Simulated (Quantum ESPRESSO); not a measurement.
## Gd2SO2: parallel and opposed starts

Wanted: the moments of Gd2SO2 and the energy of each order that was tried.

Calculated with Quantum ESPRESSO 7.5; PBE with U = 4.8 eV on Gd f (atomic projectors); plane waves with SSSP 1.3 efficiency PBE potentials, no spin-orbit coupling.

**1. The structure**

The structure is trigonal, space group P-3m1 (No. 164). The conventional cell has a = 3.851 Å, b = 3.851 Å, c = 6.664 Å, α = 90.00°, β = 90.00°, γ = 120.00°. Gd has 4 O at 2.33 to 2.40 Å and 3 S at 2.85 Å nearest. Nearest to S lie 6 Gd at 2.85 Å. Nearest to O lie 4 Gd at 2.33 to 2.40 Å. Farther neighbours and most contacts between anions are not listed.

The cell comes from the Crystallography Open Database.

**2. Run 1 (ferro ++)**

The signs are those of the starting moments on the seeded atoms, the atoms that are given a moment.

Input file pw.in:

```
&CONTROL
  calculation = 'scf'
  prefix = 'pwscf'
  outdir = './tmp'
  pseudo_dir = './pseudo'
  disk_io = 'nowf'
/
&SYSTEM
  ibrav = 0
  celldm(1) = 8
  nat = 5
  ntyp = 3
  ecutwfc = 55
  ecutrho = 440
  nbnd = 44
  occupations = 'smearing'
  smearing = 'fd'
  degauss = 0.00367493
  nspin = 2
  starting_magnetization(1) = 0.3889
  starting_magnetization(2) = 0
  starting_magnetization(3) = 0
/
&ELECTRONS
  conv_thr = 1d-08
  electron_maxstep = 150
  mixing_beta = 0.3
/
ATOMIC_SPECIES
Gd    157.2500 Gd.paw.z_18.atompaw.wentzcovitch.v1.2.upf
S      32.0600 s_pbe_v1.4.uspp.F.UPF
O      15.9990 O.pbe-n-kjpaw_psl.0.1.UPF
CELL_PARAMETERS alat
   0.9096669132417    0.0000000000000    0.0000000000000
  -0.4548334566209    0.7877946558557    0.0000000000000
   0.0000000000000    0.0000000000000    1.5741418618133
ATOMIC_POSITIONS crystal
Gd      0.6666666667    0.3333333333    0.2680000000
Gd      0.3333333333    0.6666666667    0.7320000000
S       0.0000000000    0.0000000000    0.0000000000
O       0.3333333333    0.6666666667    0.3720000000
O       0.6666666667    0.3333333333    0.6280000000
K_POINTS automatic
6 6 6 0 0 0
HUBBARD {atomic}
U Gd-4f 4.8000
```

Launch:

```bash
$ OMP_NUM_THREADS=1 mpirun -n 4 pw.x -nk 4 -in pw.in > pw.out
```

What it wrote:

```text
Program PWSCF v.7.5 starts

     file Gd.paw.z_18.atompaw.wentzcovitch.v1.2.upf: wavefunction(s)  6S 0P 5D 0D 4F 0F renormalized
     file O.pbe-n-kjpaw_psl.0.1.UPF: wavefunction(s)  2P renormalized
     Message from routine setup:
     using ibrav=0 with symmetry is DISCOURAGED, use correct ibrav instead

     K-points division:     npool     =       4
     Subspace diagonalization in iterative solution of the eigenvalue problem:

     G-vector sticks info
     --------------------
     sticks:   dense  smooth     PW     G-vecs:    dense   smooth      PW
     Sum        1615     805    241                90091    31943    5133

     Using Slab Decomposition

     bravais-lattice index     =            0
     lattice parameter (alat)  =       8.0000  a.u.
     unit-cell volume          =     577.5762 (a.u.)^3
     number of atoms/cell      =            5
     number of atomic types    =            3
     number of electrons       =        54.00
     number of Kohn-Sham states=           44
     kinetic-energy cutoff     =      55.0000  Ry
     charge density cutoff     =     440.0000  Ry
     scf convergence threshold =      1.0E-08
     mixing beta               =       0.3000
     number of iterations used =            8  plain     mixing
     Exchange-correlation= SLA  PW   PBX  PBC
                           (   1   4   3   4   0   0   0)
     Hubbard projectors: atomic
     Hubbard parameters of DFT+U (Dudarev formulation) in eV:
     U(Gd-4f) =  4.8000

     Internal variables: lda_plus_u =T, lda_plus_u_kind = 0

     Internal variables: orbital_resolved =F, hub_pot_fix =F, apply_U = F

     celldm(1)=   8.000000  celldm(2)=   0.000000  celldm(3)=   0.000000
     celldm(4)=   0.000000  celldm(5)=   0.000000  celldm(6)=   0.000000

     crystal axes: (cart. coord. in units of alat)
               a(1) = (   0.909667   0.000000   0.000000 )
               a(2) = (  -0.454833   0.787795   0.000000 )
               a(3) = (   0.000000   0.000000   1.574142 )

     reciprocal axes: (cart. coord. in units 2 pi/alat)
               b(1) = (  1.099303  0.634683 -0.000000 )
               b(2) = (  0.000000  1.269366  0.000000 )
               b(3) = (  0.000000 -0.000000  0.635267 )

     PseudoPot. # 1 for Gd read from file:
     Gd.paw.z_18.atompaw.wentzcovitch.v1.2.upf
     Pseudo is Projector augmented-wave + core cor, Zval = 18.0
     Generated using ATOMPAW code
     Shape of augmentation charge: BESSEL
     Using radial grid of 1110 points,  8 beta functions with:
                l(1) =   0
                l(2) =   0
                l(3) =   1
                l(4) =   1
                l(5) =   2
                l(6) =   2
                l(7) =   3
                l(8) =   3
     Q(r) pseudized with 0 coefficients

     PseudoPot. # 2 for S  read from file:
     s_pbe_v1.4.uspp.F.UPF
     Pseudo is Ultrasoft + core correction, Zval =  6.0
     Generated by new atomic code, or converted to UPF format
     Using radial grid of  907 points,  6 beta functions with:
                l(1) =   0
                l(2) =   0
                l(3) =   1
                l(4) =   1
                l(5) =   2
                l(6) =   2
     Q(r) pseudized with  8 coefficients,  rinner =    1.300   1.300   1.300
                                                       1.300   1.300

     PseudoPot. # 3 for O  read from file:
     O.pbe-n-kjpaw_psl.0.1.UPF
     Pseudo is Projector augmented-wave + core cor, Zval =  6.0
     Generated using "atomic" code by A. Dal Corso  v.5.0.99 svn rev. 10869
     Shape of augmentation charge: BESSEL
     Using radial grid of 1095 points,  4 beta functions with:
                l(1) =   0
                l(2) =   0
                l(3) =   1
                l(4) =   1
     Q(r) pseudized with 0 coefficients

     atomic species   valence    mass     pseudopotential
     Gd               18.00   157.25000     Gd( 1.00)
     S                 6.00    32.06000     S ( 1.00)
     O                 6.00    15.99900     O ( 1.00)

     Starting magnetic structure
     atomic species   magnetization
     Gd              0.389
     S               0.000
     O               0.000

     12 Sym. Ops., with inversion, found

   Cartesian axes

     site n.     atom                  positions (alat units)
         1        Gd     tau(   1) = (   0.4548335   0.2625982   0.4218700  )
         2        Gd     tau(   2) = (  -0.0000000   0.5251964   1.1522718  )
         3        S      tau(   3) = (   0.0000000   0.0000000   0.0000000  )
         4        O      tau(   4) = (  -0.0000000   0.5251964   0.5855808  )
         5        O      tau(   5) = (   0.4548335   0.2625982   0.9885611  )

     number of k points=    34  Fermi-Dirac smearing, width (Ry)=  0.0037
                       cart. coord. in units 2pi/alat
        k(    1) = (   0.0000000   0.0000000   0.0000000), wk =   0.0046296
        k(    2) = (   0.0000000   0.0000000   0.1058778), wk =   0.0092593
        k(    3) = (   0.0000000   0.0000000   0.2117556), wk =   0.0092593
        k(    4) = (   0.0000000   0.0000000  -0.3176334), wk =   0.0046296
        k(    5) = (   0.0000000   0.2115611   0.0000000), wk =   0.0277778
        [... 29 further k-points ...]

     Dense  grid:    90091 G-vectors     FFT dimensions: (  50,  50,  90)

     Smooth grid:    31943 G-vectors     FFT dimensions: (  36,  36,  60)

     Generating pointlists ...
     new r_m :   0.2269 (alat units)  1.8154 (a.u.) for type    1
     new r_m :   0.2779 (alat units)  2.2230 (a.u.) for type    2
     new r_m :   0.2269 (alat units)  1.8154 (a.u.) for type    3

     Initial potential from superposition of free atoms

     starting charge      53.9896, renormalised to      54.0000

     STARTING HUBBARD OCCUPATIONS:

     =================== HUBBARD OCCUPATIONS ===================
     ------------------------ ATOM    1 ------------------------
     Tr[ns(  1)] (up, down, total) =   7.00000  0.00000  7.00000
     Atomic magnetic moment for atom   1 =   7.00000
     [... lines left out ...]
     ------------------------ ATOM    2 ------------------------
     Tr[ns(  2)] (up, down, total) =   7.00000  0.00000  7.00000
     Atomic magnetic moment for atom   2 =   7.00000
     [... lines left out ...]
     Number of occupied Hubbard levels =   14.0000

     Atomic wfc used for Hubbard projectors are NOT orthogonalized

     Starting wfcs are   76 randomized atomic wfcs
     Checking if some PAW data can be deallocated...

     Self-consistent Calculation

     iteration #  1     ecut=    55.00 Ry     beta= 0.30
     Davidson diagonalization with overlap
     ethr =  1.00E-02,  avg # of iterations =  2.3

     =================== HUBBARD OCCUPATIONS ===================
     ------------------------ ATOM    1 ------------------------
     Tr[ns(  1)] (up, down, total) =   6.99936  0.04779  7.04715
     Atomic magnetic moment for atom   1 =   6.95158
     [... lines left out ...]
     ------------------------ ATOM    2 ------------------------
     Tr[ns(  2)] (up, down, total) =   6.99936  0.04779  7.04715
     Atomic magnetic moment for atom   2 =   6.95158
     [... lines left out ...]
     Number of occupied Hubbard levels =   14.0943

     total energy              =   -1475.70729970 Ry
     estimated scf accuracy    <       1.82021423 Ry

     total magnetization       =    14.00 Bohr mag/cell
     absolute magnetization    =    14.48 Bohr mag/cell

     iteration #  2     ecut=    55.00 Ry     beta= 0.30
     Davidson diagonalization with overlap
     ethr =  3.37E-03,  avg # of iterations =  2.0

     total energy              =   -1476.10393458 Ry
     estimated scf accuracy    <       0.30744261 Ry

     total magnetization       =    14.00 Bohr mag/cell
     absolute magnetization    =    14.58 Bohr mag/cell

     iteration #  3     ecut=    55.00 Ry     beta= 0.30
     Davidson diagonalization with overlap
     ethr =  5.69E-04,  avg # of iterations =  1.8

     total energy              =   -1476.23342832 Ry
     estimated scf accuracy    <       0.14588833 Ry

     total magnetization       =    14.00 Bohr mag/cell
     absolute magnetization    =    14.51 Bohr mag/cell

     [... further iterations left out ...]

     iteration #  9     ecut=    55.00 Ry     beta= 0.30
     Davidson diagonalization with overlap
     ethr =  1.67E-08,  avg # of iterations =  1.8

     total energy              =   -1476.24419609 Ry
     estimated scf accuracy    <       0.00000227 Ry

     total magnetization       =    14.00 Bohr mag/cell
     absolute magnetization    =    14.23 Bohr mag/cell

     iteration # 10     ecut=    55.00 Ry     beta= 0.30
     Davidson diagonalization with overlap
     ethr =  4.21E-09,  avg # of iterations =  2.7

     total energy              =   -1476.24419713 Ry
     estimated scf accuracy    <       0.00000037 Ry

     total magnetization       =    14.00 Bohr mag/cell
     absolute magnetization    =    14.23 Bohr mag/cell

     iteration # 11     ecut=    55.00 Ry     beta= 0.30
     Davidson diagonalization with overlap
     ethr =  6.81E-10,  avg # of iterations =  3.5

     total energy              =   -1476.24419728 Ry
     estimated scf accuracy    <       0.00000016 Ry

     total magnetization       =    14.00 Bohr mag/cell
     absolute magnetization    =    14.23 Bohr mag/cell

     iteration # 12     ecut=    55.00 Ry     beta= 0.30
     Davidson diagonalization with overlap
     ethr =  2.92E-10,  avg # of iterations =  2.1

     Magnetic moment per site  (integrated on atomic sphere of radius R)
     atom   1 (R=0.227)  charge= 13.8905  magn=  6.8616
     atom   2 (R=0.227)  charge= 13.8905  magn=  6.8616
     atom   3 (R=0.278)  charge=  5.3698  magn= -0.0310
     atom   4 (R=0.227)  charge=  6.1753  magn= -0.0375
     atom   5 (R=0.227)  charge=  6.1753  magn= -0.0375

     End of self-consistent calculation

     =================== HUBBARD OCCUPATIONS ===================
     ------------------------ ATOM    1 ------------------------
     Tr[ns(  1)] (up, down, total) =   7.00111  0.06987  7.07098
     Atomic magnetic moment for atom   1 =   6.93124
     [... lines left out ...]
     ------------------------ ATOM    2 ------------------------
     Tr[ns(  2)] (up, down, total) =   7.00111  0.06987  7.07098
     Atomic magnetic moment for atom   2 =   6.93124
     [... lines left out ...]
     Number of occupied Hubbard levels =   14.1420

     [... lines left out ...]
     the Fermi energy is    12.8143 ev

!    total energy              =   -1476.24419731 Ry
     estimated scf accuracy    <          8.9E-09 Ry
     smearing contrib. (-TS)   =      -0.00000000 Ry
     internal energy E=F+TS    =   -1476.24419731 Ry

     The total energy is F=E-TS. E is the sum of the following terms:
     one-electron contribution =    -217.13969192 Ry
     hartree contribution      =     147.87348844 Ry
     xc contribution           =     -70.91067256 Ry
     ewald contribution        =    -385.91896687 Ry
     Hubbard energy            =       0.02396600 Ry
     one-center paw contrib.   =    -950.17232040 Ry

     total magnetization       =    14.00 Bohr mag/cell
     absolute magnetization    =    14.23 Bohr mag/cell

     convergence has been achieved in  12 iterations

=------------------------------------------------------------------------------=
   JOB DONE.
=------------------------------------------------------------------------------=
```

Wall time 89 s (4 MPI ranks of Intel Xeon Platinum 8375C at 2.90GHz (Ice Lake), shared host); peak memory 1.5 GiB; 5.9 min of CPU time.

Spin moment in the atom's sphere by atom:

| atom | spin moment in the atom's sphere (μB) |
| --- | --- |
| Gd1 | 6.86 |
| Gd2 | 6.86 |
| S3 | -0.03 |
| O4 | -0.04 |
| O5 | -0.04 |

This step gave:

```
smearing term TS       : 2.81e-12 eV
magnetization          : 14 μB
absolute magnetization : 14.23 μB
final state            : ferromagnetic
```

Spin density in the ac plane at fractional y = 0.333, with atoms of Gd and O within 0.2 Å of it.

Ten even steps from '_' (0 e/Å³) to '@' (10 e/Å³), each cell a mean:
```
____________________________
____________________________
____________________________
____________________________
____________________________
____________________________
____________________________
____________________________
____________________________
____________________________
____________________________
____________________________
____________________________
____________________________
____________________________
________________::----..____
______________::**%%**--____
______________::##@@%%--____
______________..==**++::____
________________..::..______
____________________________
____________________________
____________________________
____________________________
```
Columns run along a (3.9 Å), rows up along c (6.7 Å). Atoms in or near the plane, at fractional coordinates: Gd at (0.67, 0.27), O at (0.67, 0.63).

Valence density in the ac plane at fractional y = 0.333, with atoms of Gd and O within 0.2 Å of it. It is the smooth field of the valence electrons, not physical close to the nuclei.

Ten steps, logarithmic in the rise over the least value, from '_' (0 e/Å³) to '@' (13 e/Å³), each cell a mean:
```
::::::::::..______________..
..::::::....______________..
....::::....________________
....::....__________________
..::::::....__..........__..
..::::::::....::------::....
..::::::::..::--++++++==::..
..::::::..::--++##%%##++--::
..........::--**%%%%%%**==::
..________..--++##%%##**==::
__________..::==******==--..
____________..::--====--....
____________....::::::::..__
..............::------::....
............::==++**++==--..
..........::==**##%%%%**==::
..........::++##@@@@@@%%++--
..........::++%%@@@@@@%%**--
..______..::++##%%@@@@##++--
....____....--++######**==::
............::--==++==--::..
....::..........::::::......
::::::::::....__________....
::::::::::....____________..
```
Columns run along a (3.9 Å), rows up along c (6.7 Å). Atoms in or near the plane, at fractional coordinates: Gd at (0.67, 0.27), O at (0.67, 0.63).

(Part 1 of 3 ends here.)

[Logs and program files are shortened in this print: banners, set-up blocks, solver, clock and traceback lines can be left out without a mark of their own.]

[Logs are printed without paths, hosts, clocks, repeated set-up lines and the standing remarks that a program may print on its own settings, such as how far it seeks lower states.]

[Hosts, paths, dates, database ids (printed as entryN), source tags and the programs' standing remarks are cut or masked in the printed files.]

[Where a cell is said to come from a database of computed structures, the database is the Materials Project.]
